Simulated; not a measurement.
# Quasiparticle gap of HfIN (layers cut from the bulk crystal), part 3 of 3

Aim: the quasiparticle gap of HfIN (layers cut from the bulk crystal), starting from PBEsol.

PBEsol, then G0W0 on it, plane waves, PAW. Known limits of the many-body steps: not at the basis limit; coarse mesh for a sheet; no spin-orbit coupling.

So far. Step 3 (The PBEsol band structure): The gap is indirect, with the least direct gap 1.22 eV higher. Step 4 (One-shot GW): The gap on the mesh goes from 0.86 eV to 2.16 eV, a correction of +1.30 eV. Between the two edge states, bare exchange in place of the xc potential would open the gap by 6.63 eV, and correlation takes back 5.33 eV.

**5. Spin-orbit coupling**

The many-body steps leave out spin-orbit coupling, so its effect is taken from a two-component run, with twice the bands.

This step: DFT, PBEsol with spin-orbit coupling, plane waves, PAW; PAW set soft_1.

input.yaml

```yaml
crystal:
  lattice:
    - [3.6386753935, 0.0, 0.0]
    - [-1.8193376967, 3.1511853269, 0.0]
    - [0.0, 0.0, 57.1]
  atoms:
    - { symbol: I, position: [0.6069530733, 0.3930469267, 0.3513734926] }
    - { symbol: Hf, position: [0.27361974, 0.72638026, 0.3894079724] }
    - { symbol: "N", position: [0.9402864067, 0.0597135933, 0.3963439252] }
    - { symbol: "N", position: [0.27361974, 0.72638026, 0.4267666621] }
    - { symbol: Hf, position: [0.9402864067, 0.0597135933, 0.433697563] }
    - { symbol: I, position: [0.6069530733, 0.3930469267, 0.4716045583] }
    - { symbol: I, position: [0.9402864067, 0.0597135933, 0.5283954417] }
    - { symbol: Hf, position: [0.6069530733, 0.3930469267, 0.566302437] }
    - { symbol: "N", position: [0.27361974, 0.72638026, 0.5732333379] }
    - { symbol: "N", position: [0.6069530733, 0.3930469267, 0.6036560748] }
    - { symbol: Hf, position: [0.27361974, 0.72638026, 0.6105920276] }
    - { symbol: I, position: [0.9402864067, 0.0597135933, 0.6486265074] }
  periodic: [true, true, false]
kpoints:
  mp_grid: { grid: [6, 6, 1] }
  band_path:
    path: [[0.0, 0.0, 0.0], [0.5, 0.0, 0.0], [0.3333333333, 0.3333333333, 0.0]]
    npoints: 1
hamiltonian:
  xc: pbesol
  pseudopotentials: { kind: paw_fr, paw: { folder: soft_1 }, xc_functional: pbe }
scf:
  occupations: { method: fermi_dirac, width: 0.02 }
  n_extra_bands: 16
magnetization:
  noncollinear: true
  spin_orbit: true
output:
  eigenvalues: true
  forces: true
  stress: true
```

Launch:

```
> dft run input.yaml --threads 2 --pin off --max-ram 92160MiB --backend cuda --events-out ev --progress --plain --runs-dir out --devices 1 --max-vram 13GiB
```

Numbers of over 12 decimals in the logs are rounded to 6 here.

Output:

```text
[...]
GPUs: using 1 of 1 available (devices: 1).
[...]
non-collinear run that drives no moment, with spin-orbit: no starting moment large enough to seed its density (crystal.atoms[].spin), no starting occupations that ask for one, no magnetisation constraint and no magnetic field, so the semilocal B_xc is pinned to zero
[...]
GPU FFT provider: cuFFT
GPU libraries: cuBLAS 13.8.2, cuFFT 12.4.0, cuSOLVER 12.3.4
Crystal: 12 atoms, lattice volume = 654.717 Å³
Basis set: ecut = 420 eV, 12599 PW (Γ), exchange–correlation on 50×50×768 points (8 copies of the dense FFT grid, shifted against one another)
Bands: 208, of which v1, the nominal top of the filled ones, is band 192 counted from 1 (191 counted from 0)
Symmetry: 12 space group operations + 12 with time reversal
[...]
k-points: 7 of 36
Projection manifold: j_resolved (fully-relativistic pseudo-atomic orbitals)
[...]
GPU buffer pool allocated for 240000 grid points (all kernels)
[...]
SCF iter   1: F=—  HF=-93754.496226 eV  |F-HF|=—  |Δ(HF+E_count)|=         —  Δρ=7.22e-2  dr2=5.79e1  dr2_m=0.00e0 (ungated)  ethr=3.10e-3  |M|=0.00e0 ∫|m|=0.00e0 μB  |m|>n=0.0e0 m-floor=0.0e0 τ_xc=0.0e0  β_m=0.30  ⟨swp⟩=10.6  Hψ=4918  notcnv=0  defer=6
[...]
spin=Noncollinear: Resta preconditioning applied to the charge; magnetization (m_x, m_y, m_z) channels mix plain (no charge-response kernel on spin).
[...]
site 11: m = (+0.0000, +0.0000, +0.0000) μB, |m| = 0.0000 μB  (R = 1.25 Å)
Free energy (F): -93741.014303 eV
[...]
Internal energy: -93741.014302 eV  (E = F + TS)
E sigma→0 (E₀):  -93741.014303 eV
Entropy (-TS):   -0.000001 eV (-0.000 meV/atom)
Fermi energy:    -4.258186 eV
[...]
--- Forces (eV/Å), atoms counted from 1 ---
  atom   1  I     -0.00000000     0.00000000    -0.11935466
  atom   2  Hf    -0.00000000     0.00000000    -0.02990908
  atom   3  N      0.00000000    -0.00000000    -0.01417803
  atom   4  N     -0.00000000     0.00000000     0.00439279
  atom   5  Hf     0.00000000    -0.00000000    -0.04706722
  atom   6  I      0.00000000    -0.00000000     0.01075310
  atom   7  I     -0.00000000     0.00000000    -0.01075310
  atom   8  Hf     0.00000000     0.00000000     0.04706722
  atom   9  N      0.00000000    -0.00000000    -0.00439279
  atom  10  N     -0.00000000     0.00000000     0.01417803
  atom  11  Hf     0.00000000    -0.00000000     0.02990908
  atom  12  I      0.00000000    -0.00000000     0.11935466
  max |Σ_I F_I| component: 3.70e-17 eV/Å
--- 2D stress c σ (N/m, compression-positive) ---
        4.892497      -0.000000       0.000000
       -0.000000       4.892497       0.000000
        0.000000       0.000000       0.000000
  P = ½ c Tr σ = 4.8925 N/m
--- Band table (eV; the first three rows and the last of 7) ---
  k-point 0: bands = [... 188 lower, -4.5318, -4.5318, -4.4641, -4.4641, -2.8694, -2.8694, -2.8321, -2.8321, ... 12 higher]
  k-point 1: bands = [... 188 lower, -5.2538, -5.2538, -5.1521, -5.1521, -2.5770, -2.5770, -2.5023, -2.5023, ... 12 higher]
  k-point 2: bands = [... 188 lower, -6.0043, -6.0043, -5.8270, -5.8270, -2.3078, -2.3078, -2.2631, -2.2631, ... 12 higher]
  k-point 6: bands = [... 188 lower, -6.1778, -6.1778, -6.1752, -6.1752, -4.0277, -4.0277, -4.0223, -4.0223, ... 12 higher]
[key lines of the parts left out:]
SCF converged after 13 iterations
Magnetization: |M| = 0.0000 μB,  M = (+0.0000, +0.0000, +0.0000) μB
```

It took 20 s on 1 × NVIDIA H100 80GB HBM3 (shared by 6 runs) with 2 threads of AMD EPYC 7R13 (Zen 3), shared host; peak memory 1.5 GiB.

This step gave:

| Quantity | Value |
| --- | --- |
| gap | 0.4364 eV |
| valence top at | Γ |
| conduction bottom at | K |
| least direct gap | 1.595 eV |
| cell height | 57.10 Å |
| thickness between outer atoms | 16.97 Å |
| ionisation potential (top face) | 4.464 eV |
| electron affinity (top face) | 4.028 eV |

The gap stands −0.42 eV against PBEsol.

With spin-orbit coupling the PBEsol gap goes from 0.857 eV to 0.436 eV, a change of −0.420 eV, read at the same corners and edge points and on the mesh. Added to the G0W0 gap, 2.156 eV, it gives 1.736 eV.

**6. What came out**

```yaml
pbesol_gap: 0.86 eV, indirect
g0w0_gap_on_the_mesh: 2.16 eV, from k = Γ to k = (0.333, 0.333, 0.000)
with_the_spin_orbit_change: 1.74 eV
gw_settings: 6×6×1 mesh, 779 empty bands, screening to 65 eV, PAW set soft_1 files
known_limits: not at the basis limit; coarse mesh for a sheet
```

The correction moves the gap on the mesh from 0.86 eV to 2.16 eV (+1.30 eV): the valence edge shifts by −0.44 eV and the conduction edge by +0.86 eV on the run's own scale; in a sheet such absolute shifts are far from their band limit. Z is 0.79 and 0.79 at the edges, as usual for well-defined quasiparticles. The GW step took 1.7 min, about 7.5 times the 13 s of the PBEsol step. The run is at finite bands, cutoff and mesh; with a second rung (417 bands and 36 eV gave 2.05 eV, 875 bands and 65 eV 2.16 eV), a line in one over the bands estimates the limit at 2.25 eV on this mesh. The mesh in the plane is coarse for a sheet; gap and any exciton binding can still move on denser ones.

[Paths, hosts, dates, memory and timing lines, banners, echoed tables and standing remarks are left out of the program output.]

[Logs are printed without paths, hosts, clocks, repeated set-up lines and the standing remarks that a program may print on its own settings, such as how far it seeks lower states.]

[Runs of the session that timed out or met a known fault of the program may be left out.]

[Cells called generated may have been cut or substituted from an entry of the Crystallography Open Database or the Materials Project.]

[Hosts, paths, dates, database ids (printed as entryN), source tags and the programs' standing remarks are cut or masked in the printed files.]
